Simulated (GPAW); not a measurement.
# Optical response of Ge

Aim: the dielectric function of Ge, and the optical constants that follow from it.

Calculated with GPAW 26.7.0; DFT, PBE, plane-wave PAW (GPAW data sets), scalar-relativistic, RPA, optical limit.

### Step 1. Starting point

Symmetry: Fd-3m, No. 227, cubic system. The conventional cell has a = 5.658 Å, b = 5.658 Å, c = 5.658 Å, α = 90.00°, β = 90.00°, γ = 90.00°. Nearest to Ge lie 4 Ge at 2.45 Å.

### Step 2. Ground state

First the ground state: is it a metal or has it a gap?

This step: DFT, PBE, plane-wave PAW (GPAW data sets), scalar-relativistic, ground state (GPAW 26.7.0).

Input file gs.py:

```python
from ase import Atoms
from ase.dft.bandgap import bandgap
from gpaw import GPAW, PW, FermiDirac

atoms = Atoms(['Ge', 'Ge'],
              cell=[[0.000000000000, 2.828910000000, 2.828910000000],
                    [2.828910000000, 0.000000000000, 2.828910000000],
                    [2.828910000000, 2.828910000000, 0.000000000000]],
              scaled_positions=[[0.750000000000, 0.750000000000, 0.750000000000],
                                [0.500000000000, 0.500000000000, 0.500000000000]],
              pbc=[True, True, True])
atoms.calc = GPAW(mode=PW(500), xc='PBE', kpts={'size': (7, 7, 7), 'gamma': True},
                  occupations=FermiDirac(0.05), maxiter=150, txt='gs.txt')
print('energy (eV)', atoms.get_potential_energy())
print('Fermi level (eV)', atoms.calc.get_fermi_level())
print('valence electrons', atoms.calc.get_number_of_electrons())
print('gap (eV)', bandgap(atoms.calc, output=None)[0])
print('direct gap (eV)', bandgap(atoms.calc, direct=True, output=None)[0])
atoms.calc.write('gs.gpw')
```

Command:

```
$ OMP_NUM_THREADS=1 python gs.py
```

Numbers of over 12 decimals in the logs are rounded to 6 here.

The program printed:

```text
__  _  _
 | _ |_)|_||  |
 |__||  | ||/\| - 26.7.0

Versions:
  Python: 3.12.14
  ASE:    3.29.0
  Numpy:  2.5.5
  Scipy:  1.18.1
  Libxc:  7.0.0

Input parameters:
  mode=PW(ecut=500.0),
  kpts=MonkhorstPack(size=(7, 7, 7), gamma=True),
  maxiter=150,
  occupations=Occupations(name='fermi-dirac', width=0.05, fixmagmom=False),
  xc=XC(name='PBE')

Diagonalizing LCAO Hamiltonian
Converting LCAO to pw mode

           Ge

       Ge

Atoms  # Å, Bohr magnetons
|   | symbol |        x |        y |        z |    initial magnetic moments |
| 0 |     Ge | 4.243365 | 4.243365 | 4.243365 | ( 0.0000,  0.0000,  0.0000) |
| 1 |     Ge | 2.828910 | 2.828910 | 2.828910 | ( 0.0000,  0.0000,  0.0000) |

Unit cell  # Å
| periodic |        x |        y |        z |  lengths |    angles |
|      yes | 0.000000 | 2.828910 | 2.828910 | 4.000683 | 60.000000 |
|      yes | 2.828910 | 0.000000 | 2.828910 | 4.000683 | 60.000000 |
|      yes | 2.828910 | 2.828910 | 0.000000 | 4.000683 | 60.000000 |

Number of symmetries: 24
Symmetry operations  # r_c * U_cc + t_c -> r_c
|    | kind |            matrix            |
|  0 |  E   |  1, 0, 0,  0, 1, 0,  0, 0, 1 |
|  1 |  σ   |  1, 0, 0,  0, 0, 1,  0, 1, 0 |
|  2 |  σ   |  1, 0,-1,  0, 1,-1,  0, 0,-1 |
|  3 |  C3  |  1, 0,-1,  0, 0,-1,  0, 1,-1 |
|  4 |  C3  |  1,-1, 0,  0,-1, 1,  0,-1, 0 |
|  5 |  σ   |  1,-1, 0,  0,-1, 0,  0,-1, 1 |
|  6 |  σ   |  0, 1, 0,  1, 0, 0,  0, 0, 1 |
|  7 |  C3  |  0, 1, 0,  0, 0, 1,  1, 0, 0 |
|  8 |  C2  |  0, 1,-1,  1, 0,-1,  0, 0,-1 |
|  9 |  S4  |  0, 1,-1,  0, 0,-1,  1, 0,-1 |
| 10 |  C3  |  0, 0, 1,  1, 0, 0,  0, 1, 0 |
| 11 |  σ   |  0, 0, 1,  0, 1, 0,  1, 0, 0 |
| 12 |  S4  |  0, 0,-1,  1, 0,-1,  0, 1,-1 |
| 13 |  C3  |  0, 0,-1,  0, 1,-1,  1, 0,-1 |
| 14 |  S4  |  0,-1, 1,  1,-1, 0,  0,-1, 0 |
| 15 |  C2  |  0,-1, 1,  0,-1, 0,  1,-1, 0 |
| 16 |  C3  |  0,-1, 0,  1,-1, 0,  0,-1, 1 |
| 17 |  S4  |  0,-1, 0,  0,-1, 1,  1,-1, 0 |
| 18 |  S4  | -1, 1, 0, -1, 0, 1, -1, 0, 0 |
| 19 |  C3  | -1, 1, 0, -1, 0, 0, -1, 0, 1 |
| 20 |  C3  | -1, 0, 1, -1, 1, 0, -1, 0, 0 |
| 21 |  S4  | -1, 0, 1, -1, 0, 0, -1, 1, 0 |
| 22 |  σ   | -1, 0, 0, -1, 1, 0, -1, 0, 1 |
| 23 |  C2  | -1, 0, 0, -1, 0, 1, -1, 1, 0 |

BZ-sampling:
  Number of BZ points: 343
  Number of IBZ points: 20

  Monkhorst-Pack size: [7, 7, 7]
  Monkhorst-Pack shift: [0, 0, 0]

K-points  # in reciprocal-cell coordinates
|     |                                coordinates |     weight |
|   0 | (  0.00000000,   0.00000000,   0.00000000) | 0.00291545 |
|   1 | (  0.14285714,   0.14285714,   0.00000000) | 0.01749271 |
|   2 | (  0.14285714,   0.14285714,   0.14285714) | 0.02332362 |
|   3 | (  0.28571429,   0.14285714,   0.14285714) | 0.03498542 |
|   4 | (  0.28571429,   0.28571429,   0.00000000) | 0.01749271 |
|   5 | (  0.28571429,   0.28571429,   0.14285714) | 0.06997085 |
|   6 | (  0.28571429,   0.28571429,   0.28571429) | 0.02332362 |
|   7 | (  0.42857143,  -0.28571429,  -0.28571429) | 0.03498542 |
|   8 | (  0.42857143,   0.28571429,  -0.42857143) | 0.13994169 |
|   9 | (  0.42857143,   0.28571429,  -0.28571429) | 0.06997085 |
| ... |                                            |            |
|  19 | (  0.42857143,   0.42857143,   0.42857143) | 0.02332362 |

Plane wave coefficients: 1173
Cutoff: 500.0 eV

Spin-components: 1 (collinear spins)
Bands:           8
Projectors:      10
Spin-degeneracy: 2
Datatype:        complex128

Parallelization:
  kpt:    1
  domain: 1
  band:   1

Density:
  Valence electrons: 8.0
  Components: 1
  Grid points: [21 21 21]
  Charge: 0.0  # |e|

Potential:
  Grid points: [21 21 21]

species:
  Ge:
    name:    Germanium
    id:
    Z:       32.0
    valence: 4
    core:    28
    charge:  0.0  # [|e|]
    compensation charges:
      type: gauss
      rc: 0.32  # [Å]
      lmax: 2
    cutoffs:
      filter: 1.77  # [Å]
      core: 3.42  # [Å]
    projectors
    | kind |    occ | energy [eV] | rcut [Å] |
    |   4s |  2.000 |     -11.726 |    1.005 |
    |   4p |  2.000 |      -3.896 |    1.005 |
    |    s |        |      15.485 |    1.005 |
    |    p |        |      23.315 |    1.005 |
    |    d |        |       0.000 |    1.005 |

    Using partial waves for Ge as LCAO basis

Reference energy: -114195.275705  # eV

eigensolver:
  PPCG
  Converge bands: occupied
  niter=2

density mixing:
  MSR1-Mixer
  Pratt-step length: 0.05
  Maximum mixing coefficient: 0.75
  Old densities: 10
  SVD Regularization: 0.005
  Good broyden scale: 1.0
  Trust region scale: 1.0
  Backstep threshold: 4.0
  History deletion threshold: 6.0
  Fourier metric: weight=20.0, sigma=0.015

occupation numbers:
  Fermi-Dirac:
    width: 0.0500  # eV

poisson solver:
  ecut: 4000.0  # eV

xc functional:
  name: PBE with 2 nearest neighbor stencil

convergence criteria:
- Maximum [total energy] change in last 3 cyles: 0.0005 eV / valence electron
- Maximum integral of absolute [dens]ity change: 0.0001 electrons / valence electron
- Maximum integral of absolute [eigenst]ate change: 4e-08 eV^2 / valence electron
maximum number of iterations: 150

SCF iterations
|iter     |      energy | eigst |  dens |
|iter:   1||   -9.017308 | -0.45 |       |
|iter:   2||   -9.014612 | -2.67 | -0.91 |
|iter:   3||   -8.982717 | -2.56 | -0.93 |
|iter:   4||   -8.982924 | -3.44 | -1.53 |
|iter:   5||   -8.983048c| -4.92 | -2.45 |
|iter:   6||   -8.983057c| -6.43 | -3.13 |
|iter:   7||   -8.983057c| -7.55c| -3.74 |
|iter:   8||   -8.983057c| -7.94c| -4.86c|

Converged in 8 steps
SCF loop duration: 2.842 s (0.355 s/step)
Energy contributions relative to reference atoms: (reference = -114195.275705)

Energy contributions:
  Kinetic:          26.169319
  Coulomb:         -23.332798
  Zero:              0.007863
  External:          0.000000
  Xc:              -11.826969
  Entropy:          -0.000943
  Spinorbit:         0.000000
  ----------------------------
  Free energy:      -8.983529
  Extrapolated:     -8.983057

dipole moment: (3.698196, 3.698196, 3.698196)  # |e|*Ang

Fermi level: 6.050
Eigenvalues  # (at kpt = [0.000, 0.000, 0.000])
| band index |      eig [eV] | occ [0-2] |
|          0 |        -6.775 |     2.000 |
|          1 |         5.982 |     1.592 |
|          2 |         5.982 |     1.592 |
|          3 |         5.982 |     1.592 |
|          4 |         6.073 |     0.772 |
|          5 |         8.539 |     0.000 |
|          6 |         8.539 |     0.000 |
|          7 |         8.539 |     0.000 |

Gap: 0.091 eV
Transition (v -> c):
  (s=0, k=0, n=3, [0.00, 0.00, 0.00]) -> (s=0, k=0, n=4, [0.00, 0.00, 0.00])
No difference between direct/indirect transitions

--- standard output ---
energy (eV) -8.983057
Fermi level (eV) 6.049810
valence electrons 8.0
gap (eV) 0.091247
direct gap (eV) 0.091247
```

It took 3.9 s on 1 thread of Arm Neoverse V2, shared host; peak memory 0.13 GiB.

Read-outs, printed or worked out from the files:

* energy: -8.983 eV
* Fermi energy: 6.050 eV
* electrons: 8

The gap, 0.09 eV, is so small that the occupations stay smeared, and the carriers that the smearing makes get a Drude term.

### Step 3. Bands for the response

The response needs many more empty bands than the density does.

This step: DFT, PBE, plane-wave PAW (GPAW data sets), scalar-relativistic, bands at fixed density (GPAW 26.7.0).

Input file nscf.py:

```python
from ase.dft.bandgap import bandgap
from gpaw import GPAW, FermiDirac

calc = GPAW('gs.gpw').fixed_density(kpts={'size': (16, 16, 16), 'gamma': True}, nbands=34, convergence={'bands': 28},
                                    occupations=FermiDirac(0.05), txt='nscf.txt')
print('gap (eV)', bandgap(calc, output=None)[0])
print('direct gap (eV)', bandgap(calc, direct=True, output=None)[0])
print('top band over the Fermi level (eV)', min(calc.get_eigenvalues(kpt=k)[27] for k in range(len(calc.get_ibz_k_points()))) - calc.get_fermi_level())
calc.write('full.gpw', mode='all')
```

Command:

```
$ OMP_NUM_THREADS=1 python nscf.py
```

The program printed:

```text
Diagonalizing LCAO Hamiltonian
Converting LCAO to pw mode
convergence criteria:
- Maximum integral of absolute [eigenst]ate change: 4e-08 eV^2 / valence electron
maximum number of iterations: 150

SCF iterations
|iter     |      energy | eigst |  dens |
|iter:   1||             | +3.55 |       |
|iter:   2||             | +1.93 |       |
|iter:   3||             | -0.10 |       |
|iter:   4||             | -1.55 |       |
|iter:   5||             | -3.08 |       |
|iter:   6||             | -4.28 |       |
|iter:   7||             | -5.63 |       |
|iter:   8||             | -6.68 |       |
|iter:   9||             | -7.31 |       |
|iter:  10||             | -7.86c|       |
SCF steps: 10
  __  _  _
 | _ |_)|_||  |
 |__||  | ||/\| - 26.7.0

Versions:
  Python: 3.12.14
  ASE:    3.29.0
  Numpy:  2.5.5
  Scipy:  1.18.1
  Libxc:  7.0.0

Input parameters:
  mode=PW(ecut=500.0),
  convergence={'bands': 28},
  gpts=array([21, 21, 21]),
  kpts=MonkhorstPack(size=(16, 16, 16), gamma=True),
  maxiter=150,
  nbands=34,
  occupations=Occupations(name='fermi-dirac', width=0.05, fixmagmom=False),
  parallel={},
  xc=XC(name='PBE')

--- standard output ---
gap (eV) 0.091247
direct gap (eV) 0.091247
top band over the Fermi level (eV) 26.474984
```

Elapsed: 87 s, on 1 thread; peak memory 0.25 GiB.

### Step 4. Dielectric function, RPA

Transitions between filled and empty bands, summed over the zone, give the optical response, so mesh, band count and broadening shape it.

The induced potential is part of this response.

This step: DFT, PBE, plane-wave PAW (GPAW data sets), scalar-relativistic, RPA, optical limit (GPAW 26.7.0).

Input file df.py:

```python
from gpaw.response.df import DielectricFunction

df = DielectricFunction('full.gpw', frequencies={'type': 'nonlinear', 'domega0': 0.03, 'omega2': 8},
                        ecut=50,
                        eta=0.1,
                        nbands=28,
                        rate=0.2,
                        txt='df.txt')
for direction in ['x']:
    df.get_dielectric_function(xc='RPA', direction=direction, filename=f'df_{direction}.csv')
```

Command:

```
$ OMP_NUM_THREADS=1 python df.py
```

The program printed:

```text
Using integrator: PointIntegrator
NonLinearFrequencyDescriptor(from 0.000 to 45.517 eV, 453 points)
Nonperiodic BCs:  [False False False]
Using integrator: PointIntegrator
NonLinearFrequencyDescriptor(from 0.000 to 45.517 eV, 453 points)
Nonperiodic BCs:  [False False False]
Using integrator: PointIntegrator

Calculating chi0 body with:
    Ground state adapter containing:
    Number of spins: 1
    Number of kpoints: 4096
    Number of irreducible kpoints: 145
    Number of completely occupied states: 1
    Number of partially occupied states: 6

    Linear response parametrization:
    q_c: [0.0, 0.0, 0.0]
    Number of frequency points: 453
    Planewave cutoff: 50.0
    Number of bands: 28
    Number of planewaves: 27
    Broadening (eta): 0.1

Integrating chi0 body.

Symmetries of q_c:
    Direct symmetries (Uq -> q): 24
    Indirect symmetries (TUq -> q): 24
In total 48 allowed symmetries.

145 groups of equivalent kpoints. 96.4599609375% reduction.

Integral kind: spectral function

Calculating chi0 optical extensions with:
    Ground state adapter containing:
    Number of spins: 1
    Number of kpoints: 4096
    Number of irreducible kpoints: 145
    Number of completely occupied states: 1
    Number of partially occupied states: 6

    Linear response parametrization:
    Number of frequency points: 453
    Planewave cutoff: 50.0
    Number of bands: 28
    Number of planewaves: 27
    Broadening (eta): 0.1
Integrating chi0 head and wings.

Symmetries of q_c:
    Direct symmetries (Uq -> q): 24
    Indirect symmetries (TUq -> q): 24
In total 48 allowed symmetries.

145 groups of equivalent kpoints. 96.4599609375% reduction.

Integral kind: spectral function wings

Calculating drude chi0 with:
    Number of frequency points:453
    Plasma frequency decay rate: 0.2 eV

    Ground state adapter containing:
    Number of spins: 1
    Number of kpoints: 4096
    Number of irreducible kpoints: 145
    Number of completely occupied states: 1
    Number of partially occupied states: 6

Symmetries of q_c:
    Direct symmetries (Uq -> q): 24
    Indirect symmetries (TUq -> q): 24
In total 48 allowed symmetries.

145 groups of equivalent kpoints. 96.4599609375% reduction.

Integral kind: intraband
Plasma frequency:
[[0.24-0.j 0.  -0.j 0.  -0.j]
 [0.  -0.j 0.24-0.j 0.  +0.j]
 [0.  -0.j 0.  +0.j 0.24-0.j]]
```

Run time: 13 s. Hardware: 1 thread; peak memory 0.19 GiB.

Numbers from this step:

| Item | Value |
| --- | --- |
| main peak of the optical conductivity above 1 eV, first axis | 3.788 eV |
| centre of weight of the strongest loss peak in the window | 16.48 eV |

Some rows of df_x.csv (energy; Re and Im without local fields; Re and Im with them):

```text
0.000000, 93.140448, -0.000000, 91.989834, -0.000000
0.555532, 17.792992, 2.374429, 16.594376, 2.352889
1.143969, 22.975895, 4.378890, 21.564268, 4.263678
1.768324, 14.105159, 15.786940, 12.791353, 15.461939
2.431988, 13.378515, 16.470586, 11.882892, 15.926978
3.138794, 11.833301, 16.197886, 9.531321, 14.258069
3.893091, -8.330850, 24.190084, -6.719488, 22.911934
4.699832, -7.034751, 10.535007, -6.670135, 9.717335
5.564682, -8.929310, 9.310698, -7.317479, 9.417774
6.494155, -4.717633, 3.890698, -4.216083, 3.614203
7.495775, -3.658915, 1.810541, -3.487828, 1.773937
8.578281, -2.884202, 1.852924, -2.474597, 1.882871
9.751884, -1.806073, 1.430241, -1.424062, 1.321927
11.028587, -1.411443, 0.805901, -1.154481, 0.892871
12.422601, -0.840788, 0.519586, -0.640663, 0.563440
13.950874, -0.417667, 0.327441, -0.294381, 0.348522
15.633783, -0.150643, 0.222187, -0.015191, 0.284949
17.496047, 0.088446, 0.153361, 0.165284, 0.245536
19.567954, 0.301943, 0.085806, 0.318931, 0.118658
21.887015, 0.429841, 0.073345, 0.466899, 0.109427
24.500258, 0.539148, 0.048373, 0.562655, 0.106218
```

The Im ε, E ∥ x has structure finer than the step of the table below, so its rows give means over 1 eV, whole bins alone (the curve runs from 0.619 to 26.4 eV). Peaks (eV: height): 1.6: 22.8, 2.9: 19.4, 3.8: 31.5, 4.2: 23.3.

Im ε, E ∥ x against photon energy; means over each step:

```tsv
photon energy (eV)	Im ε, E ∥ x
2	15.8
3	16.7
4	21.7
5	9.57
6	5.31
7	3.10
8	1.88
9	1.45
10	1.11
11	0.844
12	0.605
13	0.482
14	0.353
15	0.320
16	0.306
17	0.256
18	0.225
19	0.159
20	0.133
21	0.119
22	0.114
23	0.110
24	0.102
25	0.0976
```

Re ε, E ∥ x against photon energy:

```tsv
photon energy (eV)	Re ε, E ∥ x
1.0	19.9
1.5	26.1
2.0	13.6
2.5	11.8
3.0	6.78
3.5	9.89
4.0	-3.15
4.5	-9.87
5.0	-3.97
5.5	-6.21
6.0	-6.67
6.5	-4.21
7.0	-4.14
7.5	-3.48
8.0	-2.20
8.5	-2.39
9.0	-2.15
9.5	-1.61
10.0	-1.67
10.5	-1.21
11.0	-1.14
11.5	-0.939
12.0	-0.762
12.5	-0.621
13.0	-0.507
13.5	-0.415
14.0	-0.283
14.5	-0.169
15.0	-0.101
15.5	-0.0252
16.0	0.0543
16.5	0.0454
17.0	0.112
17.5	0.165
18.0	0.164
18.5	0.224
19.0	0.229
19.5	0.308
20.0	0.359
20.5	0.379
21.0	0.411
21.5	0.449
22.0	0.475
22.5	0.492
23.0	0.517
23.5	0.531
24.0	0.548
24.5	0.563
25.0	0.574
25.5	0.577
26.0	0.603
```

The Im ε, E ∥ x has structure finer than the step of the table below, so its rows give means over 1 eV, whole bins alone (the curve runs from 0.619 to 26.4 eV). Peaks (eV: height): without local fields 1.6: 23.4, 2.9: 20.9, 3.8: 36.0; with local fields 1.6: 22.8, 2.9: 19.4, 3.8: 31.5, 4.2: 23.3.

Table of Im ε, E ∥ x by photon energy; means over each step:

```tsv
photon energy (eV)	without local fields	with local fields
2	16.4	15.8
3	18.5	16.7
4	23.9	21.7
5	10.6	9.57
6	5.33	5.31
7	3.16	3.10
8	2.12	1.88
9	1.49	1.45
10	1.14	1.11
11	0.822	0.844
12	0.589	0.605
13	0.427	0.482
14	0.331	0.353
15	0.283	0.320
16	0.219	0.306
17	0.158	0.256
18	0.125	0.225
19	0.0927	0.159
20	0.0959	0.133
21	0.0774	0.119
22	0.0741	0.114
23	0.0604	0.110
24	0.0519	0.102
25	0.0429	0.0976
```

Values under 1 per cm are given as 1. Table of absorption coefficient, E ∥ x by photon energy:

photon energy (eV), log10 absorption coefficient, E ∥ x (1/cm) and a bar from the least value:
```
    1.010        4.9 
    1.486        5.3 ##########
    1.985        5.5 ##############
    2.508        5.7 ##################
    3.018        5.8 #####################
    3.510        5.9 ########################
    3.980        6.1 ############################
    4.516        6.2 #############################
    4.981        6.1 ############################
    5.515        6.2 ##############################
    6.021        6.2 ##############################
    6.494        6.2 #############################
    6.985        6.2 #############################
    7.496        6.2 #############################
    8.026        6.1 ###########################
    8.516        6.2 ############################
    9.023        6.1 ############################
    9.483        6.1 ###########################
   10.026        6.1 ############################
   10.519        6.1 ###########################
   11.029        6.1 ###########################
   11.479        6.1 ###########################
   12.023        6.1 ##########################
   12.504        6.0 ##########################
   13.000        6.0 #########################
   13.512        6.0 #########################
   14.040        5.9 #######################
   14.493        5.9 ######################
   14.960        5.9 ######################
   15.536        5.8 #####################
   16.031        5.8 ####################
   16.541        5.7 ###################
   16.959        5.7 ##################
   17.496        5.7 #################
   18.049        5.6 #################
   18.504        5.5 ###############
   18.969        5.5 ##############
   19.447        5.3 ##########
   20.061        5.4 ###########
   20.438        5.4 ###########
   20.953        5.3 #########
   21.482        5.3 #########
   22.024        5.2 ########
   22.440        5.3 #########
   23.009        5.2 ########
   23.446        5.2 ########
   24.042        5.2 #######
   24.500        5.2 ########
   24.968        5.2 #######
   25.447        5.2 #######
   25.935        5.1 #####
```

The loss function −Im 1/ε at q → 0, E ∥ x has structure finer than the step of the table below, so its rows give means over 0.5 eV, whole bins alone (the curve runs from 0.619 to 26.4 eV). Peaks (eV: height): 15.73: 3.57, 16.54: 3.58.

The loss function −Im 1/ε at q → 0, E ∥ x by energy loss; means over each step:

```tsv
energy loss (eV)	loss function −Im 1/ε at q → 0, E ∥ x
1.0	0.0101
1.5	0.0209
2.0	0.0374
2.5	0.0381
3.0	0.0474
3.5	0.0382
4.0	0.0433
4.5	0.0524
5.0	0.0852
5.5	0.0722
6.0	0.0720
6.5	0.117
7.0	0.119
7.5	0.123
8.0	0.222
8.5	0.214
9.0	0.228
9.5	0.309
10.0	0.308
10.5	0.402
11.0	0.435
11.5	0.510
12.0	0.652
12.5	0.793
13.0	0.979
13.5	1.20
14.0	1.74
14.5	2.40
15.0	2.81
15.5	3.33
16.0	3.12
16.5	3.39
17.0	3.25
17.5	2.85
18.0	2.84
18.5	2.31
19.0	1.94
19.5	1.13
20.0	0.919
20.5	0.827
21.0	0.653
21.5	0.532
22.0	0.469
22.5	0.456
23.0	0.398
23.5	0.366
24.0	0.323
24.5	0.318
25.0	0.290
25.5	0.253
26.0	0.212
```

At chosen wavelengths:

```tsv
wavelength (nm)	n	k	R (%)	1/α
1550	4.61	0.313	41.6	393 nm
800	5.30	1.930	51.2	33 nm
633	4.02	1.700	42.8	30 nm
532	4.16	1.804	44.3	23 nm
405	3.49	2.030	42.5	16 nm
308	2.87	3.272	55.3	7.5 nm
248	1.71	2.625	52.0	7.5 nm
```

In reflection the computed colour is light grey: x = 0.307, y = 0.322, luminous reflectivity 44 %.

### Step 5. Summary of results

- main peak of the optical conductivity above 1 eV, first axis: 3.79 eV
- centre of weight of the strongest loss peak in the window, first axis: 16.5 eV

What this shows: At this level (PBE, RPA) Ge is a semimetal or has a tiny gap, with few carriers whose number hangs on mesh and smearing,; it reflects 43 % at 550 nm. In reflection the computed colour is light grey: x = 0.307, y = 0.322, luminous reflectivity 44 %. The carriers' damping of 0.2 eV is typed, not computed; it shapes the response at the lowest energies. The sum runs over mesh points, so small or evenly spaced maxima can still be ripples of the mesh. The curves end at 26 eV, about where the summed bands run out. The gap is so small that the smearing puts carriers across it; at a true gap they would be absent, and excitons are missing too. GPAW's carrier term has the form −ωp²/(ω + i·rate)², which damps like twice the rate and fails at low energy, so the curves leave the lowest energies out.

[Machine, clock and banner lines and Python warnings are left out of the logs.]

[Logs are printed without paths, hosts, clocks, repeated set-up lines and the standing remarks that a program may print on its own settings, such as how far it seeks lower states.]

[Hosts, paths, dates, database ids (printed as entryN), source tags and the programs' standing remarks are cut or masked in the printed files.]
